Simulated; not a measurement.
# Magnetic state of NaFeO2 from several starts

Does NaFeO2 prefer parallel or opposed moments?

Calculated with an electronic-structure code; PBEsol with U = 4.5 eV on Fe d; plane-wave spin-polarised DFT, collinear, PAW, self-consistent single point; PAW set soft_1.

The database entry behind the starting cell differs from later determinations by our own check (an axis about 1.0 % short against later determinations), so it need not match the best structure at ambient conditions.

**1. The starting structure**

It takes space group R-3m (No. 166, trigonal). Conventional cell: a = 3.019 Å, b = 3.019 Å, c = 15.934 Å, α = 90.00°, β = 90.00°, γ = 120.00°. Nearest to Na lie 6 O at 2.49 Å. Fe has 6 O at 1.95 Å nearest. Nearest to O lie 3 Fe at 1.95 Å and 3 Na at 2.49 Å. Farther neighbours and most contacts between anions are not listed.

**2. Start 1: ferro +**

The first start has every moment pointing the same way.

input.yaml reads:

```yaml
crystal:
  lattice:
    - [1.5093688722, 0.8714345246, 5.311356463]
    - [-1.5093688722, 0.8714345246, 5.311356463]
    - [0.0, -1.7428690493, 5.311356463]
  atoms:
    - { symbol: Na, position: [0.0, 0.0, 0.0] }
    - { symbol: Fe, position: [0.5, 0.5, 0.5], spin: 4.0 }
    - { symbol: O, position: [0.778, 0.778, 0.778] }
    - { symbol: O, position: [0.222, 0.222, 0.222] }
magnetization:
  spin_polarized: true
kpoints:
  mp_grid: { grid: [10, 10, 10] }
hamiltonian:
  xc: pbesol
  hubbard: { sites: [{ species: Fe, l: d, u_eff: 4.5 }] }
  pseudopotentials: { kind: paw, paw: { folder: soft_1 }, xc_functional: pbe }
scf:
  occupations: { method: fermi_dirac, width: 0.05 }
checkpoint:
  write: ground.run
  compress: false
  write_wavefunctions: false
  write_every: 100000
```

Command:

```bash
> dft run input.yaml --threads 4 --pin off --max-ram 8192MiB --backend cpu --events-out ev --progress --plain --runs-dir out
```

Numbers of over 12 decimals in the logs are rounded to 6 here.

Output:

```text
basis.fft_grid_basis auto: the FFT boxes are laid along the combinations [[1, 0, -1], [0, 1, -1], [0, 0, 1]] of the cell's own vectors, 3.019, 3.019 and 5.590 Å long. The dense box has 24×24×40 points. Along the cell's own vectors, as sized, it would have 40×40×40, 2.78 times as many. Of the 12 symmetry operations that the crystal satisfies within crystal.symmetry.tolerance (time reversal apart; of a slab, those that [...]
Na: projections on atomic orbitals take those of the free atom [He] 2s2 2p6 3s1, of charge +0.00 (hamiltonian.pseudopotentials.projection_atoms); the dataset's partial waves leave at most 1.8e-8 of an orbital's norm unspanned inside its sphere
Fe: projections on atomic orbitals take those of the free atom [Ne] 3s2 3p6 3d6 4s2, of charge +0.00 (hamiltonian.pseudopotentials.projection_atoms); the dataset's partial waves leave at most 1.1e-6 of an orbital's norm unspanned inside its sphere
O: projections on atomic orbitals take those of the free atom [He] 2s2 2p4, of charge +0.00 (hamiltonian.pseudopotentials.projection_atoms); the dataset's partial waves leave at most 1.9e-8 of an orbital's norm unspanned inside its sphere
Engine: dft, aarch64-unknown-linux-gnu
Pseudopotentials: kind: paw
Pseudopotential: Na, paw, valence charge 9, recommended cutoff 420 eV (normal), soft_1/Na.paw
Pseudopotential: Fe, paw, valence charge 16, recommended cutoff 420 eV (normal), soft_1/Fe.paw
Pseudopotential: O, paw, valence charge 6, recommended cutoff 420 eV (normal), soft_1/O.paw
Functional definition: PBEsol
  exchange = pbesol_x
  correlation = pbesol_c
Crystal: 4 atoms, lattice volume = 41.917 Å³
Basis set: ecut = 420 eV, 803 PW (Γ), FFT grids on a1−a3, a2−a3, a3
Bands: 25, of which v1, the nominal top of the filled ones, is band 19 counted from 1 (18 counted from 0)
Symmetry: 12 space group operations
Space group: R-3m (ITA 166), of the structure as read, at distance tolerance 3.5e-5 Å
Magnetic group: BNS 166.97 (UNI 1327), of the structure as read, at distance tolerance 3.5e-5 Å
k-points: 116 of 1000
Non-local potential: Na, projectors of the file, l = 0: 3, l = 1: 2, l = 2: 1
Non-local potential: Fe, projectors of the file, l = 0: 3, l = 1: 2, l = 2: 3, l = 3: 1
Non-local potential: O, projectors of the file, l = 0: 2, l = 1: 2, l = 2: 1
PAW form: soft (Blöchl's): semilocal exchange-correlation on the pseudo side does not see the compensation charge
PAW frozen core: Na, regenerated for the run's functional, and the local potential with it (the file was generated under x = pbe(κ = 0.804, μ = 0.219515), c = pbe(β = 0.066725))
PAW frozen core: Fe, regenerated for the run's functional, and the local potential with it (the file was generated under x = pbe(κ = 0.804, μ = 0.219515), c = pbe(β = 0.066725))
PAW frozen core: O, regenerated for the run's functional, and the local potential with it (the file was generated under x = pbe(κ = 0.804, μ = 0.219515), c = pbe(β = 0.066725))
PAW one-centre angular grid: Na, 110 points (default); XC on 64 Gauss nodes
PAW one-centre angular grid: Fe, 590 points (default); XC on 64 Gauss nodes
PAW one-centre angular grid: O, 110 points (default); XC on 64 Gauss nodes
Initial density: superposition of atomic densities (chi_scale 0.1, normalization cell, long waves kept (reshape's long-wave potential 0.18 eV rms))
Starting moments: Σ|m| = 4 μB on 1 of 4 sites
Initial wavefunctions: pseudopotential atomic-orbital guess
Functional: x = pbesol(κ = 0.804, μ = 0.123457), c = pbesol(β = 0.046)
SCF iter   1: F=—  HF=-7044.457346 eV  |F-HF|=—  |Δ(HF+E_count)|=         —  Δρ=5.55e-2 (↑5.55e-2 ↓5.45e-2)  dr2=2.58e0  dr2_m=3.84e-1  M=4.718 μB ∫|m|=4.718 μB  β_m=1.00  ethr=3.10e-3  ⟨swp⟩=5.2  Hψ=22585  notcnv=0
preconditioner: auto → Kerker (q_TF=auto, 2.672 Å⁻¹)  [metal: Δε(μ)=0.007 eV  Ē_g=17.291 eV  σ=0.050 eV  W_gap=0.03  n_scr=16 (ndim 8)  ℏωp=29.8 eV  f_vac=0.000  D(μ)=2.71/eV (n_scr^D=28)]
spin=Collinear: Kerker preconditioning applied to the charge; magnetization (m = ρ↑ − ρ↓) channel mixes plain (no charge-response kernel on spin).
SCF iter   2: F=—  HF=-7044.274511 eV  |F-HF|=—  |Δ(HF+E_count)|=   1.83e-1  Δρ=3.39e-2 (↑3.00e-2 ↓3.39e-2)  dr2=1.24e0  dr2_m=1.63e-1  M=5.000 μB ∫|m|=5.000 μB  β_m=1.00  ethr=3.10e-3  ⟨swp⟩=2.4  Hψ=10905  notcnv=0  defer=200
preconditioner: auto → none  [insulator: Δε(μ)=0.648 eV  Ē_g=17.350 eV  σ=0.050 eV  W_gap=1.00  n_scr=16 (ndim 8)  ℏωp=29.8 eV  f_vac=0.000  D(μ)=0.00/eV (n_scr^D=0)  ε∞_Penn≈4.0]
SCF iter   3: F=—  HF=-7044.047458 eV  |F-HF|=—  |Δ(HF+E_count)|=   2.27e-1  Δρ=1.47e-2 (↑1.47e-2 ↓1.47e-2)  dr2=2.62e-1  dr2_m=4.32e-3  M=5.000 μB ∫|m|=5.000 μB  β_m=0.30  ethr=3.10e-3  ⟨swp⟩=2.6  Hψ=9628  notcnv=0  defer=200
SCF iter   4: F=—  HF=-7044.202724 eV  |F-HF|=—  |Δ(HF+E_count)|=   1.55e-1  Δρ=7.94e-3 (↑6.23e-3 ↓7.94e-3)  dr2=3.74e-2  dr2_m=3.79e-3  M=5.000 μB ∫|m|=5.000 μB  β_m=0.30  ethr=7.07e-4  ⟨swp⟩=2.3  Hψ=11264  notcnv=0  defer=195
SCF iter   5: F=—  HF=-7044.303499 eV  |F-HF|=—  |Δ(HF+E_count)|=   1.01e-1  Δρ=3.74e-3 (↑3.41e-3 ↓3.74e-3)  dr2=5.55e-3  dr2_m=1.43e-3  M=5.000 μB ∫|m|=5.000 μB  β_m=1.00  ethr=1.01e-4  ⟨swp⟩=2.2  Hψ=10791  notcnv=0  defer=192
SCF iter   6: F=—  HF=-7044.350352 eV  |F-HF|=—  |Δ(HF+E_count)|=   4.69e-2  Δρ=1.04e-3 (↑7.11e-4 ↓1.04e-3)  dr2=8.36e-4  dr2_m=6.00e-5  M=5.000 μB ∫|m|=5.000 μB  β_m=1.00  ethr=1.50e-5  ⟨swp⟩=2.0  Hψ=10803  notcnv=0  defer=191
SCF iter   7: F=—  HF=-7044.370569 eV  |F-HF|=—  |Δ(HF+E_count)|=   2.02e-2  Δρ=4.39e-4 (↑4.06e-4 ↓4.39e-4)  dr2=1.39e-4  dr2_m=2.23e-5  M=5.000 μB ∫|m|=5.000 μB  β_m=0.30  ethr=2.26e-6  ⟨swp⟩=2.0  Hψ=8836  notcnv=0  defer=190
SCF iter   8: F=—  HF=-7044.381453 eV  |F-HF|=—  |Δ(HF+E_count)|=   1.09e-2  Δρ=4.30e-4 (↑2.07e-4 ↓4.30e-4)  dr2=1.71e-5  dr2_m=3.52e-5  M=5.000 μB ∫|m|=5.000 μB  β_m=1.00  ethr=3.75e-7  ⟨swp⟩=2.0  Hψ=9958  notcnv=0  defer=190
SCF iter   9: F=—  HF=-7044.386825 eV  |F-HF|=—  |Δ(HF+E_count)|=   5.37e-3  Δρ=1.52e-4 (↑1.52e-4 ↓1.43e-4)  dr2=4.12e-6  dr2_m=5.75e-6  M=5.000 μB ∫|m|=5.000 μB  β_m=0.30  ethr=4.62e-8  ⟨swp⟩=2.0  Hψ=9988  notcnv=0  defer=190
Mixer restart at iter 9: flushing history
spin-set hold released at iteration 9 (settled: charge residual and site-moment steps within their bounds): the magnetisation degrees of freedom join the quasi-Newton model from the next iteration; the mixer history was flushed
SCF iter  10: F=—  HF=-7044.389670 eV  |F-HF|=—  |Δ(HF+E_count)|=   2.84e-3  Δρ=1.78e-4 (↑1.59e-4 ↓1.78e-4)  dr2=4.22e-6  dr2_m=7.98e-6  M=5.000 μB ∫|m|=5.000 μB  β_m=0.65  ethr=1.11e-8  ⟨swp⟩=2.0  Hψ=9907  notcnv=0  defer=190
SCF iter  11: F=—  HF=-7044.392646 eV  |F-HF|=—  |Δ(HF+E_count)|=   2.98e-3  Δρ=1.21e-4 (↑8.29e-5 ↓1.21e-4)  dr2=2.54e-6  dr2_m=2.92e-6  M=5.000 μB ∫|m|=5.000 μB  β_m=0.81  ethr=1.11e-8  ⟨swp⟩=3.0  Hψ=13950  notcnv=0  defer=190
SCF iter  12: F=—  HF=-7044.392657 eV  |F-HF|=—  |Δ(HF+E_count)|=   1.18e-5  Δρ=2.04e-4 (↑7.35e-5 ↓2.04e-4)  dr2=2.62e-5  dr2_m=2.22e-6  M=5.000 μB ∫|m|=5.000 μB  β_m=0.63  ethr=6.85e-9  ⟨swp⟩=2.0  Hψ=9960  notcnv=0  defer=190  recentre
SCF iter  13: F=—  HF=-7044.392652 eV  |F-HF|=—  |Δ(HF+E_count)|=   5.36e-6  Δρ=4.21e-5 (↑4.21e-5 ↓2.70e-5)  dr2=7.18e-7  dr2_m=2.49e-7  M=5.000 μB ∫|m|=5.000 μB  β_m=0.70  ethr=6.85e-9  ⟨swp⟩=2.0  Hψ=9933  notcnv=0  defer=190
SCF iter  14: F=—  HF=-7044.392653 eV  |F-HF|=—  |Δ(HF+E_count)|=   4.46e-7  Δρ=1.94e-5 (↑9.44e-6 ↓1.94e-5)  dr2=1.91e-7  dr2_m=3.68e-8  M=5.000 μB ∫|m|=5.000 μB  β_m=0.65  ethr=1.94e-9  ⟨swp⟩=2.0  Hψ=7025  notcnv=0  defer=190
iter 15 met the thresholds in force, and the SCF goes on: an eigenvalue changes by 1.06 meV, over its tolerance of 0.50 meV (output.eigenvalues, Limitations)
SCF iter  15: F=-7044.392653 eV  HF=-7044.392653 eV  |F-HF|=1.97e-8  |Δ(HF+E_count)|=   3.47e-8  Δρ=7.92e-6 (↑4.10e-6 ↓7.92e-6)  dr2=2.63e-8  dr2_m=1.07e-8  M=5.000 μB ∫|m|=5.000 μB  β_m=0.68  ethr=2.70e-10  ⟨swp⟩=2.5  Hψ=11268  notcnv=0
SCF iter  16: F=-7044.392653 eV  HF=-7044.392653 eV  |F-HF|=8.55e-10  |Δ(HF+E_count)|=   2.14e-9  Δρ=1.03e-6 (↑5.97e-7 ↓1.03e-6)  dr2=1.03e-9  dr2_m=1.30e-10  M=5.000 μB ∫|m|=5.000 μB  ethr=7.10e-11  ⟨swp⟩=1.0  Hψ=14200  notcnv=0
SCF 1 converged in 16 iterations: F = -7044.392653 eV  dr2 = 1.03e-9
  greatest PAW one-centre occupation: 1.002 electrons in one spin orbital (limit 2), on the Fe atom at site 1 (counted from 0), in its partial waves of l = 1
SCF converged after 16 iterations
an eigenvalue changed by more than its tolerance at an iteration that met the thresholds in force, so the SCF went on 1 time: the last check found none over its tolerance
Magnetization: 5.0000 μB (21.0000 up, 16.0000 down)
Absolute magnetization: 5.0002 μB (∫|ρ↑−ρ↓|, with the PAW one-centre terms)
Spin contamination: 0.0037 ħ² per cell (⟨S²⟩ above its minimum at these occupations)
Per-site moments (μB) at R_I (Å): [(0.010056, 1.025844), (3.882882, 0.805692), (0.299130, 0.805692), (0.299130, 0.805692)]
Free energy (F): -7044.392653 eV
Harris-Foulkes:  -7044.392653 eV  (|F-HF|=8.55e-10)
Internal energy: -7044.392652 eV  (E = F + TS)
E sigma→0 (E₀):  -7044.392652 eV
Entropy (-TS):   -0.000000 eV (-0.000 meV/atom)
Fermi energy:    10.514124 eV
--- Per-component energies (eV) ---
  E_band       = -533.411030
  E_kinetic    = 774.208420
  E_local      = -4963.674058  (includes V_loc(G=0)·N_el)
  E_nonlocal   = 676.906096
  E_hartree    = 1929.734761
  E_xc         = -287.778996
  E_vxc        = -370.432017  (∫ρ·V_xc dr)
  E_hubbard    = 1.498322  (on-site DFT+U / exact-exchange correction)
  E_vhub       = -10.089319  (the Hubbard potential's part of the band-sum identity)
  E_paw        = -1944.891528  (= ΣΔE_a)
  E_vpaw       = -499.800444  (= ΣTr[D̂ρ^β])
  E_aug_tail   = 0.000545  (compensation charges beyond the density's cutoff)
  E_ewald      = -3230.700684
  E_core_change = 0.304472  (= ΣΔE_core)
  E_smearing   = -0.000000  (= −TS)
  E_closure    = -0.000000  (closes the sum)
  Σ components = -7044.392653   (vs F -7044.392653, Δ=0.00e0)
Occupation matrices written to <dir>
```

Elapsed: 4.6 s, on 4 threads of Arm Neoverse V2, shared host; peak memory 0.48 GiB; 17 s of CPU time.

Site moment by atom:

```tsv
atom	site moment (μB)
Na1	0.01
Fe2	3.88
O3	0.30
O4	0.30
```

The run ends ferromagnetic, with moments up to 3.88 μB.

**3. Order 2, typed as antiferro q=(0,0,1/2) +−**

Wavevectors q are in fractions of the reciprocal vectors of the first cell as typed.

Opposed moments come next; the k mesh has the same density, so that energies compare.

The shells start from the occupation matrices of the lowest run so far, in the hope that the orders share one orbital state.

The cell is doubled to 8 atoms to hold this order.

input.yaml reads:

```yaml
crystal:
  lattice:
    - [1.5093688722, 0.8714345246, 5.311356463]
    - [-1.5093688722, 0.8714345246, 5.311356463]
    - [0.0, -3.4857380986, 10.622712926]
  atoms:
    - { symbol: Na, position: [0.0, 0.0, 0.0] }
    - { symbol: Na, position: [0.0, 0.0, 0.5] }
    - { symbol: Fe, position: [0.5, 0.5, 0.25], spin: 4.0 }
    - { symbol: Fe, position: [0.5, 0.5, 0.75], spin: -4.0 }
    - { symbol: O, position: [0.778, 0.778, 0.389] }
    - { symbol: O, position: [0.778, 0.778, 0.889] }
    - { symbol: O, position: [0.222, 0.222, 0.111] }
    - { symbol: O, position: [0.222, 0.222, 0.611] }
magnetization:
  spin_polarized: true
kpoints:
  mp_grid: { grid: [10, 10, 5] }
hamiltonian:
  xc: pbesol
  hubbard:
    occupation_matrices:
      a1_more:
        matrix:
          - [0.9962, 0.0, 0.0, 0.0, 0.0]
          - [0.0, 0.9961, 0.0, 0.0, 0.0022]
          - [0.0, 0.0, 0.9961, 0.0022, 0.0]
          - [0.0, 0.0, 0.0022, 0.9955, 0.0]
          - [0.0, 0.0022, 0.0, 0.0, 0.9955]
      a1_less:
        matrix:
          - [0.0866, 0.0, 0.0, 0.0, 0.0]
          - [0.0, 0.1996, 0.0, 0.0, -0.1023]
          - [0.0, 0.0, 0.1996, -0.1023, 0.0]
          - [0.0, 0.0, -0.1023, 0.1752, 0.0]
          - [0.0, -0.1023, 0.0, 0.0, 0.1752]
    sites:
      - { site: 2, l: d, u_eff: 4.5, starting_ns: [{ spin: up, occupation_matrix: a1_more }, { spin: down, occupation_matrix: a1_less }] }
      - { site: 3, l: d, u_eff: 4.5, starting_ns: [{ spin: up, occupation_matrix: a1_less }, { spin: down, occupation_matrix: a1_more }] }
  pseudopotentials: { kind: paw, paw: { folder: soft_1 }, xc_functional: pbe }
scf:
  occupations: { method: fermi_dirac, width: 0.05 }
  lower_state_search: "off"
checkpoint:
  write: ground.run
  compress: false
  write_wavefunctions: false
  write_every: 100000
```

Output:

```text
[...]
Crystal: 8 atoms, lattice volume = 83.833 Å³
Basis set: ecut = 420 eV, 1629 PW (Γ), FFT grids on a1−a2, a2, −a1−a2+a3
Bands: 50, of which v1, the nominal top of the filled ones, is band 37 counted from 1 (36 counted from 0)
Symmetry: 4 space group operations
[...]
k-points: 141 of 500
[...]
Starting moments: Σ|m| = 8 μB on 2 of 8 sites
Starting magnetic order: antiferromagnet; a translation exchanges its spin sublattices: spin-degenerate at every k-point
[...]
SCF iter   1: F=—  HF=-14089.580063 eV  |F-HF|=—  |Δ(HF+E_count)|=         —  Δρ=5.26e-2 (↑5.26e-2 ↓5.26e-2)  dr2=5.30e0  dr2_m=4.89e-1  M=0.000 μB ∫|m|=8.382 μB  β_m=1.00  ethr=3.10e-3  ⟨swp⟩=6.0  Hψ=24700  notcnv=0  defer=71
[...]
spin=Collinear: Resta preconditioning applied to the charge; magnetization (m = ρ↑ − ρ↓) channel mixes plain (no charge-response kernel on spin).
SCF iter   2: F=—  HF=-14088.825267 eV  |F-HF|=—  |Δ(HF+E_count)|=   7.55e-1  Δρ=2.87e-2 (↑2.87e-2 ↓2.87e-2)  dr2=2.01e0  dr2_m=2.22e-1  M=0.000 μB ∫|m|=8.891 μB  β_m=1.00  ethr=3.10e-3  ⟨swp⟩=2.6  Hψ=13528  notcnv=0  defer=605
[...]
SCF iter   7: F=—  HF=-14088.963031 eV  |F-HF|=—  |Δ(HF+E_count)|=   2.99e-2  Δρ=1.55e-3 (↑1.55e-3 ↓1.55e-3)  dr2=5.47e-3  dr2_m=4.99e-4  M=0.000 μB ∫|m|=8.849 μB  β_m=0.30  ethr=3.56e-6  ⟨swp⟩=2.1  Hψ=13882  notcnv=0  defer=760
[...]
spin-set hold released at iteration 7 (site moments contracting): the magnetisation degrees of freedom join the quasi-Newton model from the next iteration; the mixer history was flushed
SCF iter   8: F=—  HF=-14088.975783 eV  |F-HF|=—  |Δ(HF+E_count)|=   1.28e-2  Δρ=3.77e-4 (↑3.77e-4 ↓3.77e-4)  dr2=2.75e-4  dr2_m=6.09e-5  M=0.000 μB ∫|m|=8.862 μB  β_m=0.55  ethr=3.56e-6  ⟨swp⟩=2.0  Hψ=12379  notcnv=0  defer=760
[...]
SCF iter  13: F=-14088.989373 eV  HF=-14088.989373 eV  |F-HF|=3.10e-8  |Δ(HF+E_count)|=   3.56e-8  Δρ=5.05e-6 (↑5.05e-6 ↓5.05e-6)  dr2=4.86e-8  dr2_m=3.64e-9  M=0.000 μB ∫|m|=8.871 μB  ethr=1.35e-10  ⟨swp⟩=3.0  Hψ=14329  notcnv=0
SCF 1 converged in 13 iterations: F = -14088.989373 eV  dr2 = 4.86e-8
[...]
SCF converged after 13 iterations
Magnetization: 0.0000 μB (37.0000 up, 37.0000 down)
Absolute magnetization: 8.8816 μB (∫|ρ↑−ρ↓|, with the PAW one-centre terms)
[...]
Per-site moments (μB) at R_I (Å): [(9.915960645641062e-17, 1.025844), (-1.0436599858930484e-16, 1.025844), (3.822099, 0.805692), (-3.822099, 0.805692), (0.083421, 0.805692), (-0.083421, 0.805692), (0.083421, 0.805692), (-0.083421, 0.805692)]
Free energy (F): -14088.989373 eV
[...]
Internal energy: -14088.989373 eV  (E = F + TS)
E sigma→0 (E₀):  -14088.989373 eV
Entropy (-TS):   -0.000000 eV (-0.000 meV/atom)
Fermi energy:    10.566866 eV
[...]
--- Specified on-site occupations, and those of the state reported ---
  electrons in the specified blocks: 11.6312 specified, 11.6971 found
  site 3 (l=d) ↑: largest change of an orbital's occupation 0.0297; electrons 0.8362 specified, 0.8811 found; spectral distance 0.0379
  site 2 (l=d) ↓: largest change of an orbital's occupation 0.0297; electrons 0.8362 specified, 0.8811 found; spectral distance 0.0379
[...]
Occupation matrices written to <dir>
```

The job ended after 8.7 s (4 threads; peak memory 1.1 GiB; 34 s of CPU time).

Site moment by atom:

```tsv
atom	site moment (μB)
Na1	0.00
Na2	0.00
Fe3	3.82
Fe4	-3.82
O5	0.08
O6	-0.08
O7	0.08
O8	-0.08
```

The run ends antiferromagnetic, with moments up to 3.82 μB, 25.5 meV an atom below the first run in free energy.

**4. Run 3 (antiferro q=(1/2,1/2,1/2) +−)**

The density is converged from the given moments; the state reached depends on that start.

To compare like with like, the orbital state of the lowest run so far is carried over.

The cell is doubled to 8 atoms to hold this order.

This run holds the same structure in another cell (a 5.590 → 11.180 Å, b 5.590 → 10.765 Å, c 11.180 → 10.765 Å, α 31.3 → 16.1°, β 31.3 → 15.7°, γ 31.3 → 15.7°).

input.yaml reads:

```yaml
crystal:
  lattice:
    - [3.0187377444, 1.7428690492, 10.622712926]
    - [0.0, 1.7428690492, 10.622712926]
    - [1.5093688722, -0.8714345247, 10.622712926]
  atoms:
    - { symbol: Na, position: [0.0, 0.0, 0.0] }
    - { symbol: Na, position: [0.5, 0.0, 0.0] }
    - { symbol: Fe, position: [0.75, 0.5, 0.5], spin: 4.0 }
    - { symbol: Fe, position: [0.25, 0.5, 0.5], spin: -4.0 }
    - { symbol: O, position: [0.611, 0.778, 0.778] }
    - { symbol: O, position: [0.111, 0.778, 0.778] }
    - { symbol: O, position: [0.889, 0.222, 0.222] }
    - { symbol: O, position: [0.389, 0.222, 0.222] }
magnetization:
  spin_polarized: true
kpoints:
  mp_grid: { grid: [5, 10, 10] }
hamiltonian:
  xc: pbesol
  hubbard:
    occupation_matrices:
      a1_more:
        matrix:
          - [0.9954, 0.0, -0.0001, -0.0002, 0.0]
          - [0.0, 0.9909, 0.0, 0.0, 0.0052]
          - [-0.0001, 0.0, 0.9935, 0.0039, 0.0]
          - [-0.0002, 0.0, 0.0039, 0.9942, 0.0]
          - [0.0, 0.0052, 0.0, 0.0, 0.9934]
      a1_less:
        matrix:
          - [0.1072, 0.0, 0.0056, 0.0086, 0.0]
          - [0.0, 0.2214, 0.0, 0.0, -0.0896]
          - [0.0056, 0.0, 0.1969, -0.0969, 0.0]
          - [0.0086, 0.0, -0.0969, 0.1712, 0.0]
          - [0.0, -0.0896, 0.0, 0.0, 0.1844]
    sites:
      - { site: 2, l: d, u_eff: 4.5, starting_ns: [{ spin: up, occupation_matrix: a1_more }, { spin: down, occupation_matrix: a1_less }] }
      - { site: 3, l: d, u_eff: 4.5, starting_ns: [{ spin: up, occupation_matrix: a1_less }, { spin: down, occupation_matrix: a1_more }] }
  pseudopotentials: { kind: paw, paw: { folder: soft_1 }, xc_functional: pbe }
scf:
  occupations: { method: fermi_dirac, width: 0.05 }
  lower_state_search: "off"
checkpoint:
  write: ground.run
  compress: false
  write_wavefunctions: false
  write_every: 100000
```

Output:

```text
Warning: crystal.symmetry: narrowed to the stabiliser of the occupation matrices — unitary ops 12 → 4, anti-unitary 12 → 4; lowered by the specified shells (site 2, l: d), (site 3, l: d); largest admitted image defect 4.4e-16, smallest excluded 1.8e-2 — at a splitting's scale: the group the occupation matrices' own texture admits
[...]
Crystal: 8 atoms, lattice volume = 83.833 Å³
[...]
Free energy (F): -14088.788449 eV
[...]
Internal energy: -14088.788449 eV  (E = F + TS)
E sigma→0 (E₀):  -14088.788449 eV
Entropy (-TS):   -0.000000 eV (-0.000 meV/atom)
Fermi energy:    10.517702 eV
[...]
--- Specified on-site occupations, and those of the state reported ---
  electrons in the specified blocks: 11.6970 specified, 11.6327 found
[...]
Occupation matrices written to <dir>
[key lines of the parts left out:]
SCF converged after 13 iterations
Magnetization: 0.0000 μB (37.0000 up, 37.0000 down)
```

Elapsed: 8.6 s, on 4 threads; peak memory 1.1 GiB.

Site moment by atom:

```tsv
atom	site moment (μB)
Na1	0.00
Na2	0.00
Fe3	3.88
Fe4	-3.88
O5	-0.30
O6	0.30
O7	-0.30
O8	0.30
```

The run ends antiferromagnetic, with moments up to 3.88 μB, 0.393 meV an atom below the first run in free energy.

[end of part 1 of 2]

[Logs and program files are shortened in this print: banners, set-up blocks, solver, clock and traceback lines can be left out without a mark of their own.]

[Logs are printed without paths, hosts, clocks, repeated set-up lines and the standing remarks that a program may print on its own settings, such as how far it seeks lower states.]

[Hosts, paths, dates, database ids (printed as entryN), source tags and the programs' standing remarks are cut or masked in the printed files.]

[Where a cell is said to come from a database of computed structures, the database is the Materials Project.]
